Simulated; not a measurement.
# How well the gap of BN (Qingsongite) can be computed, part 3 of 3

Aim: a best estimate of the quasiparticle gap of BN (Qingsongite), with each correction and its cost laid out.

Density functionals, hybrids, G0W0, plane waves, PAW. Known limits of the many-body steps: not at the basis limit; coarse k mesh.

So far. Step 12 (G0W0@PBE, 6×6×6 mesh, 35 empty bands, screening to 120 …): Against the run with 8×8×8 mesh, 35 empty bands, screening to 120 eV, PAW set soft_1 files, the gap moves by −0.001 eV. Step 13 (G0W0@HSE06, 8×8×8 mesh, 35 empty bands, screening to …): Against the run with 8×8×8 mesh, 35 empty bands, screening to 120 eV, PAW set soft_1 files on PBE, the gap moves by +0.49 eV, while the start moved by +1.32 eV.

In doubt: masses and optical values from hybrid runs of this build are listed as unsure (steps 13, 16), which bears on the screening that GW takes from such a start.

## 14. G0W0@PBE, 8×8×8 mesh, 35 empty bands, screening to 120 eV, plasmon pole, PAW set soft_1 files

A plasmon pole stands in for the full frequency dependence of the screening; this run shows what that costs in accuracy.

This step: G0W0 on PBE, plane waves, PAW; PAW set soft_1.

input.yaml

```yaml
crystal:
  lattice:
    - [0.0, 1.8075, 1.8075]
    - [1.8075, 0.0, 1.8075]
    - [1.8075, 1.8075, 0.0]
  atoms:
    - { symbol: B, position: [0.0, 0.0, 0.0] }
    - { symbol: "N", position: [0.25, 0.25, 0.25] }
kpoints:
  mp_grid: { grid: [8, 8, 8] }
hamiltonian:
  xc: pbe
  pseudopotentials: { kind: paw, paw: { folder: soft_1 } }
scf:
  occupations: { method: fixed }
gw:
  n_empty_bands: 35
  ecut_chi: 120
  qp_bands: [v2, c2]
  qp_kpoints: band_edges
  screening: { model: godby_needs }
```

Launch:

```sh
$ dft run input.yaml --threads 3 --pin off --max-ram 92160MiB --backend cuda --events-out ev --progress --plain --runs-dir out --devices 1 --max-vram 13GiB
```

Numbers of over 12 decimals in the logs are rounded to 6 here.

What it wrote:

```text
GPUs: using 1 of 1 available (devices: 1).
[...]
GPU FFT provider: cuFFT
GPU libraries: cuBLAS 13.8.2, cuFFT 12.4.0, cuSOLVER 12.3.4
Crystal: 2 atoms, lattice volume = 11.810 Å³
Basis set: ecut = 420 eV, 259 PW (Γ)
Bands: 8, of which v1, the nominal top of the filled ones, is band 4 counted from 1 (3 counted from 0)
Symmetry: 24 space group operations
[...]
k-points: 29 of 512 (time reversal used)
[...]
1     6     20.5650    -8.0587    -5.4097   -14.9582  0.8406    22.0631    22.0548  root
[...]
23     3      6.3444   -22.6411     4.0996   -17.3688  0.8177     5.1657     5.1717  root
    23     4      7.7197   -22.0573     3.6337   -17.4346  0.8235     6.7269     6.7307  root
    23     5     20.7661    -7.9987    -5.2391   -14.4877  0.8431    22.0218    22.0159  root
    23     6     22.3428    -8.4695    -5.7645   -15.6212  0.8355    23.7381    23.7300  root
[key lines of the parts left out:]
SCF converged after 6 iterations
Free energy (F): -542.279054 eV
Fermi energy:    11.169687 eV
```

Wall time 24 s (1 × NVIDIA H100 80GB HBM3 (shared by 6 runs) with 3 threads of AMD EPYC 7R13 (Zen 3), shared host); peak memory 0.95 GiB.

This step gave:

| Quantity | Value |
| --- | --- |
| bands summed | 39 |
| plasmon-pole fit frequency | 30.56 eV |
| RPA ε∞ on this mesh (eigenvalues) | 4.471, 4.471, 4.471 |
| plane waves in the screening matrix | 27 |
| G0W0 gap on the mesh | 5.863 eV |
| k of the valence top | 0, 0, 0 |
| k of the conduction bottom | 0, -0.5, -0.5 |
| starting gap on the mesh | 4.466 eV |
| least direct G0W0 gap on the computed points | 10.86 eV |

Against the run with 8×8×8 mesh, 35 empty bands, screening to 120 eV, PAW set soft_1 files, the gap moves by −0.03 eV.

## 15. G0W0@PBE, 8×8×8 mesh, 35 empty bands, screening to 120 eV, hard PAW files

Other atomic data (hard PAW) test the pseudisation: the cutoff goes from 420 to 870 eV, with the same valence electrons.

This step: G0W0 on PBE, plane waves, PAW.

input.yaml, the sections that differ from step 14:

```yaml
hamiltonian:
  xc: pbe
  pseudopotentials: { kind: paw, source: dft }
gw:
  n_empty_bands: 35
  ecut_chi: 120
  qp_bands: [v2, c2]
  qp_kpoints: band_edges
  screening: { model: contour_deformation }
# crystal, kpoints, scf: as in step 14
```

What it wrote:

```text
GPUs: using 1 of 1 available (devices: 1).
[...]
GPU FFT provider: cuFFT
GPU libraries: cuBLAS 13.8.2, cuFFT 12.4.0, cuSOLVER 12.3.4
Crystal: 2 atoms, lattice volume = 11.810 Å³
Basis set: ecut = 870 eV, 701 PW (Γ)
Bands: 8, of which v1, the nominal top of the filled ones, is band 4 counted from 1 (3 counted from 0)
Symmetry: 24 space group operations
[...]
k-points: 29 of 512 (time reversal used)
[...]
1     6     20.5596    -8.0556    -5.4389   -14.9387  0.8363    22.0143    22.0039  root
[...]
23     3      6.3372   -22.6377     4.0771   -17.3696  0.8096     5.1370     5.1462  root
    23     4      7.7121   -22.0554     3.5964   -17.4369  0.8180     6.6843     6.6900  root
    23     5     20.7592    -7.9916    -5.2708   -14.4767  0.8383    21.9808    21.9734  root
    23     6     22.3459    -8.4512    -5.7988   -15.5934  0.8286    23.7003    23.6894  root
[key lines of the parts left out:]
SCF converged after 6 iterations
Free energy (F): -542.263604 eV
Fermi energy:    11.162091 eV
```

Elapsed: 24 s, on 1 × NVIDIA H100 80GB HBM3 (shared by 6 runs) with 3 threads; peak memory 0.98 GiB; 21 s of CPU time.

Numbers from this step:

```yaml
bands_summed: 39
rpa_eps_infinity_on_this_mesh_eigenvalues: 4.469, 4.469, 4.469
plane_waves_in_the_screening_matrix: 27
g0w0_gap_on_the_mesh: 5.903 eV
k_of_the_valence_top: 0, 0, 0
k_of_the_conduction_bottom: 0, -0.5, -0.5
starting_gap_on_the_mesh: 4.467 eV
least_direct_g0w0_gap_on_the_computed_points: 10.87 eV
```

Against the run with 8×8×8 mesh, 35 empty bands, screening to 120 eV, PAW set soft_1 files, the gap moves by +0.008 eV.

## 16. G0W0@PBE0, 8×8×8 mesh, 35 empty bands, screening to 120 eV, PAW set soft_1 files

This step: G0W0 on PBE0, plane waves, PAW; PAW set soft_1.

input.yaml, as its differences from that of step 15:

```diff
@@ -11,4 +11,4 @@
 hamiltonian:
-  xc: pbe
-  pseudopotentials: { kind: paw, source: dft }
+  xc: pbe0
+  pseudopotentials: { kind: paw, paw: { folder: soft_1 } }
 scf:
```

What it wrote:

```text
GPUs: using 1 of 1 available (devices: 1).
[...]
GPU FFT provider: cuFFT
GPU libraries: cuBLAS 13.8.2, cuFFT 12.4.0, cuSOLVER 12.3.4
Crystal: 2 atoms, lattice volume = 11.810 Å³
Basis set: ecut = 420 eV, 259 PW (Γ)
Bands: 8, of which v1, the nominal top of the filled ones, is band 4 counted from 1 (3 counted from 0)
Symmetry: 24 space group operations
[...]
k-points: 29 of 512 (time reversal used)
[...]
1     5     21.5931    -8.6287    -4.9234   -14.0462  0.8598    22.0880    22.0871  root
     1     6     21.8697    -7.9268    -5.0063   -13.5023  0.8596    22.4400    22.4389  root
[...]
23     3      4.6437   -22.6478     3.6094   -19.0253  0.8369     4.6307     4.6307  root
    23     4      6.1854   -22.1234     3.2186   -18.9600  0.8437     6.2407     6.2407  root
    23     5     21.9355    -7.7380    -4.8599   -13.0100  0.8618    22.3481    22.3475  root
    23     6     23.6924    -8.3323    -5.2900   -14.0721  0.8540    24.1431    24.1422  root
[key lines of the parts left out:]
Free energy (F): -542.568453 eV
Fermi energy:    9.924109 eV
```

The job ended after 31 s (1 × NVIDIA H100 80GB HBM3 (shared by 6 runs) with 3 threads; peak memory 1.2 GiB; 19 s of CPU time).

Numbers from this step:

| Property | Result |
| --- | --- |
| bands summed | 39 |
| RPA ε∞ on this mesh (eigenvalues) | 3.776, 3.776, 3.776 |
| plane waves in the screening matrix | 27 |
| G0W0 gap on the mesh | 6.542 eV |
| k of the valence top | 0, 0, 0 |
| k of the conduction bottom | 0, -0.5, -0.5 |
| starting gap on the mesh | 6.547 eV |
| least direct G0W0 gap on the computed points | 11.65 eV |

Against the run with 8×8×8 mesh, 35 empty bands, screening to 120 eV, PAW set soft_1 files on HSE06, the gap moves by +0.16 eV, while the start moved by +0.76 eV.

## 17. The ladder

Times are wall times on 1 × NVIDIA H100 80GB HBM3 (shared by 6 runs) with 3 threads of AMD EPYC 7R13 (Zen 3), shared host, good to a factor of about two. G0W0 rows are gaps on the mesh, lowered by the amount that the mesh misses the start's edges, a rough step that assumes the same correction there.

```csv
level,gap (eV),least direct gap (eV),time
PBE,4.47,8.83,8.7 s
LDA,4.36,8.69,10 s
r2SCAN,4.99,9.56,5.1 s
HSE06,5.78,10.56,36 s
PBE0,6.55,11.33,22 s
DDH-PBE0,6.27,10.99,22 s
G0W0@PBE (12 empty bands),5.62,-,23 s
G0W0@PBE (35 empty bands),5.90,-,16 s
G0W0@PBE (75 empty bands),6.10,-,26 s
"G0W0@PBE (35 empty bands, 6×6×6)",5.89,-,13 s
G0W0@HSE06 (35 empty bands),6.39,-,28 s
"G0W0@PBE (35 empty bands, plasmon pole)",5.86,-,24 s
"G0W0@PBE (35 empty bands, hard PAW)",5.90,-,24 s
G0W0@PBE0 (35 empty bands),6.54,-,31 s
```

## 18. Adding up the best estimate

```csv
term,eV,running total (eV)
"G0W0 on the mesh, top rung",6.097,6.097
"to the limit, by a line in one over the bands through the two top rungs",+0.197,6.294
```

Changes that are not added in, each against a run with equal bands and cutoff:

```
                                                 change       eV
the coarser 6×6×6 mesh (change of the correction alone)  +0.0004
                                            start HSE06    +0.49
                plasmon pole in place of full frequency    −0.03
                                         hard PAW files    +0.01
                                             start PBE0    +0.65
```

## 19. Results

| Item | Value |
| --- | --- |
| PBE gap | 4.47 eV, indirect |
| HSE06 | 5.78 eV |
| PBE0 | 6.55 eV |
| DDH-PBE0 | 6.27 eV |
| G0W0, top rung on the mesh | 6.10 eV |
| best estimate, G0W0@PBE | 6.29 eV |
| GW settings of the top rung | 8×8×8 mesh, 75 empty bands, screening to 200 eV, PAW set soft_1 files |
| known limits | one-shot GW, static lattice |

In words: The best estimate for G0W0@PBE is 6.29 eV, indirect by PBE, against 4.47 eV at the start. The pair of rungs below gives a limit −0.21 eV away. Of the changes left open the largest, +0.65 eV, comes from starting at PBE0. Among the functionals DDH-PBE0 comes nearest: −0.03 eV from the estimate. That ranking leans on the start chosen for G0W0. The RPA ε∞ on the GW mesh averages 4.4 against 4.6 from perturbation theory, which takes a denser mesh of its own and holds the xc response as well. All runs took 5.2 min, 60 % of it in G0W0.

[Paths, hosts, dates, memory and timing lines, banners, echoed tables and standing remarks are left out of the program output.]

[Logs are printed without paths, hosts, clocks, repeated set-up lines and the standing remarks that a program may print on its own settings, such as how far it seeks lower states.]

[Runs of the session that timed out or met a known fault of the program may be left out.]

[Cells called generated may have been cut or substituted from an entry of the Crystallography Open Database or the Materials Project.]

[Hosts, paths, dates, database ids (printed as entryN), source tags and the programs' standing remarks are cut or masked in the printed files.]
